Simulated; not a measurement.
# BiSe (Fm-3m): Grüneisen parameters, part 2 of 2

Does BiSe (Fm-3m) expand much on heating, by its phonons?

DFT PBEsol, scalar-relativistic, plane waves, PAW; PAW set soft_1.

So far, highest frequency on the path or at a solved wavevector (cm⁻¹): step 2 (phonons on a q mesh) 134; step 4 (phonons at the other volume, volume ratio 0.97) 141.

## 6. Phonons at the other volume, volume ratio 1.03

The phonons are repeated at this volume on the same k and q meshes.

File input.yaml:

```yaml
crystal:
  lattice:
    - [0.0, 3.0602935963, 3.0602935963]
    - [3.0602935963, 0.0, 3.0602935963]
    - [3.0602935963, 3.0602935963, 0.0]
  atoms:
    - { symbol: Bi, position: [0.0, 0.0, 0.0] }
    - { symbol: Se, position: [0.5, 0.5, 0.5] }
kpoints:
  mp_grid: { grid: [12, 12, 12] }
hamiltonian:
  xc: pbesol
  pseudopotentials: { kind: paw, paw: { folder: soft_1 }, xc_functional: pbe }
scf:
  occupations: { method: methfessel_paxton, width: 0.2 }
output:
  eigenvalues: true
phonons:
  method: dfpt
  qmesh: [4, 4, 4]
  temperatures: { t_max: 1000, t_step: 50 }
  qpath:
    path:
      - [[0.0, 0.0, 0.0], [0.5, 0.0, 0.5], [0.625, 0.25, 0.625]]
      - [[0.375, 0.375, 0.75], [0.0, 0.0, 0.0], [0.5, 0.5, 0.5], [0.5, 0.25, 0.75], [0.5, 0.0, 0.5]]
    npoints: 10
```

Started as:

```sh
$ dft run input.yaml --threads 4 --pin off --max-ram 10240MiB --backend cpu --events-out ev --progress --plain --runs-dir out
```

Numbers of over 12 decimals in the logs are rounded to 6 here.

What it wrote:

```text
[...]
Crystal: 2 atoms, lattice volume = 57.322 Å³
Basis set: ecut = 420 eV, 1139 PW (Γ), exchange–correlation on 60×60×60 points (8 copies of the dense FFT grid, shifted against one another)
Bands: 20, of which v1, the nominal top of the filled ones, is band 16 counted from 1 (15 counted from 0)
Symmetry: 48 space group operations
k-points: 72 of 1728
[...]
k-point 71: bands = [... 12 lower, 4.4688, 4.4688, 7.8955, 9.7849, 13.4866, 13.4866, 15.9195, 15.9195]
[...]
ASR residual: 5.834e-5 → 0.000e0 eV/Å²; symmetrization residual: 7.265e-6 eV/Å²
  ASR residual per site (eV/Å²): 5.83e-5 4.88e-5
  Γ frequencies (cm⁻¹): 0.00 0.00 0.00 96.16 96.16 96.16
--- Phonons (arbitrary-q DFPT): 8 irreducible q on the 4×4×4 mesh ---
[...]
interpolated dispersion: 62 rows × 6 modes
[...]
[key lines of the parts left out:]
SCF converged after 10 iterations
Free energy (F): -17669.037767 eV
Fermi energy:    9.926241 eV
```

The job ended after 5.6 min (4 threads of Arm Neoverse V2, shared host; peak memory 4.3 GiB).

Numbers from this step:

```yaml
sum_rule_residual_before_enforcement: 5.83e-5 eV/Å²
lowest_frequency_on_the_path: -49.58 cm⁻¹
highest_frequency_on_the_path_or_at_a_solved_wavevector: 126.7 cm⁻¹
highest_optical_mode_at_the_zone_centre_no_lo_to_term: 96.16 cm⁻¹
lowest_optical_zone_centre_mode: 96.16 cm⁻¹
lowest_mode_on_the_q_mesh_acoustic_modes_at_gamma_apart: -49.58 cm⁻¹
```

The highest optical mode at the zone centre (no LO-TO term) is 96.2 cm⁻¹, -11.3 cm⁻¹ against the base run.

## 7. Grüneisen parameters

The Grüneisen parameter of a mode is minus the logarithmic change of its frequency with volume, −d ln ω / d ln V; weighted by heat capacity it gives the expansion.

Numbers from this step:

| Item | Value |
| --- | --- |
| bulk modulus | 63.8 GPa |

The phonon branches at the labelled points (cm⁻¹):

| point | branch 1 | branch 2 | branch 3 | branch 4 | branch 5 | branch 6 |
| --- | --- | --- | --- | --- | --- | --- |
| Γ | 0 | 0 | 0 | 108 | 108 | 108 |
| halfway | -16 | -16 | 77 | 86 | 86 | 124 |
| X | -44 | -44 | 28 | 65 | 65 | 74 |
| halfway | 12 | 20 | 22 | 66 | 71 | 73 |
| U | -13 | 56 | 66 | 72 | 82 | 94 |
| jump to K | -13 | 56 | 66 | 72 | 82 | 94 |
| halfway | -36 | 59 | 68 | 77 | 104 | 120 |
| Γ | 0 | 0 | 0 | 108 | 108 | 108 |
| halfway | 44 | 44 | 58 | 85 | 85 | 106 |
| L | 64 | 64 | 93 | 116 | 116 | 134 |
| halfway | 57 | 59 | 76 | 94 | 95 | 127 |
| W | -15 | -15 | 70 | 70 | 77 | 119 |
| halfway | -34 | 18 | 60 | 64 | 73 | 86 |
| X | -44 | -44 | 28 | 65 | 65 | 74 |

The same for volume x 0.97:

| point | branch 1 | branch 2 | branch 3 | branch 4 | branch 5 | branch 6 |
| --- | --- | --- | --- | --- | --- | --- |
| Γ | 0 | 0 | 0 | 119 | 119 | 119 |
| X | -40 | -40 | 29 | 78 | 78 | 87 |
| U | -16 | 59 | 68 | 86 | 94 | 105 |
| K | -16 | 59 | 68 | 86 | 94 | 105 |
| Γ | 0 | 0 | 0 | 119 | 119 | 119 |
| L | 69 | 69 | 97 | 124 | 124 | 141 |
| W | -10 | -10 | 82 | 84 | 84 | 126 |
| X | -40 | -40 | 29 | 78 | 78 | 87 |

The same for volume x 1.03:

| point | branch 1 | branch 2 | branch 3 | branch 4 | branch 5 | branch 6 |
| --- | --- | --- | --- | --- | --- | --- |
| Γ | 0 | 0 | 0 | 96 | 96 | 96 |
| X | -50 | -50 | 16 | 54 | 54 | 64 |
| U | -20 | 53 | 59 | 64 | 71 | 83 |
| K | -20 | 53 | 59 | 64 | 71 | 83 |
| Γ | 0 | 0 | 0 | 96 | 96 | 96 |
| L | 60 | 60 | 89 | 109 | 109 | 127 |
| W | -28 | -28 | 58 | 58 | 73 | 112 |
| X | -50 | -50 | 16 | 54 | 54 | 64 |

The first set of phonon branches as a text plot (rows in cm⁻¹):

```
    137 |                                        *
    129 |                    ***               ** *****
    121 |    ****           *   *             *        *****
    113 |  **              ***** *           *  *****
    105 |**      *              * ***********  *    **      *
     97 |  *              **     ****    **   *      **      *
     89 |   ****         *   **            * * ******  *
     81 |       ****    * * *  *  **        * *      * ***
     73 |    *** ************   **           *        ***********
     66 |         ******* * ******              *****   *  ******
     58 |   *            ***    *           * **    ****
     50 |           *   *        ***         *          *     *
     42 |  *            *         **       **           *
     34 |                           *     **
     26 |            ***            *     *                    **
     18 | *            **            *   *                    *
     10 |              *             *  *                *  **
      2 |*                            **
     -6 | *              *           *
    -14 |  * ****         *         *                     **
    -22 |   *    *         *      **                       *   *
    -30 |         **        *    *                          **
    -38 |           * *      ****                             * *
    -46 |            *                                         **
         Γ           X  U|K            Γ         L        W     X
```

## 8. What came out

* bulk modulus: 63.8 GPa

No expansion is given, because modes are imaginary at one volume or more. The highest optical mode at Γ goes from 119 to 96 cm⁻¹ as the cell grows, a Grüneisen parameter of 3.53. Branches are matched by rank, so values near crossings are rough. With no gap, or one that is small against the smearing, the frequencies hang on the k mesh and the smearing, most of all near Kohn anomalies. The phonon runs are without spin polarisation, although the cell has an odd electron count. Spin-orbit coupling is left out, which can matter for the heavy elements here. The PAW files were made for PBE and serve the other functionals too. A phonon run warned that its eigensolver left some bands unconverged in a pass.

[Logs are printed without paths, hosts, clocks, repeated set-up lines and the standing remarks that a program may print on its own settings, such as how far it seeks lower states.]

[Hosts, paths, dates, database ids (printed as entryN), source tags and the programs' standing remarks are cut or masked in the printed files.]
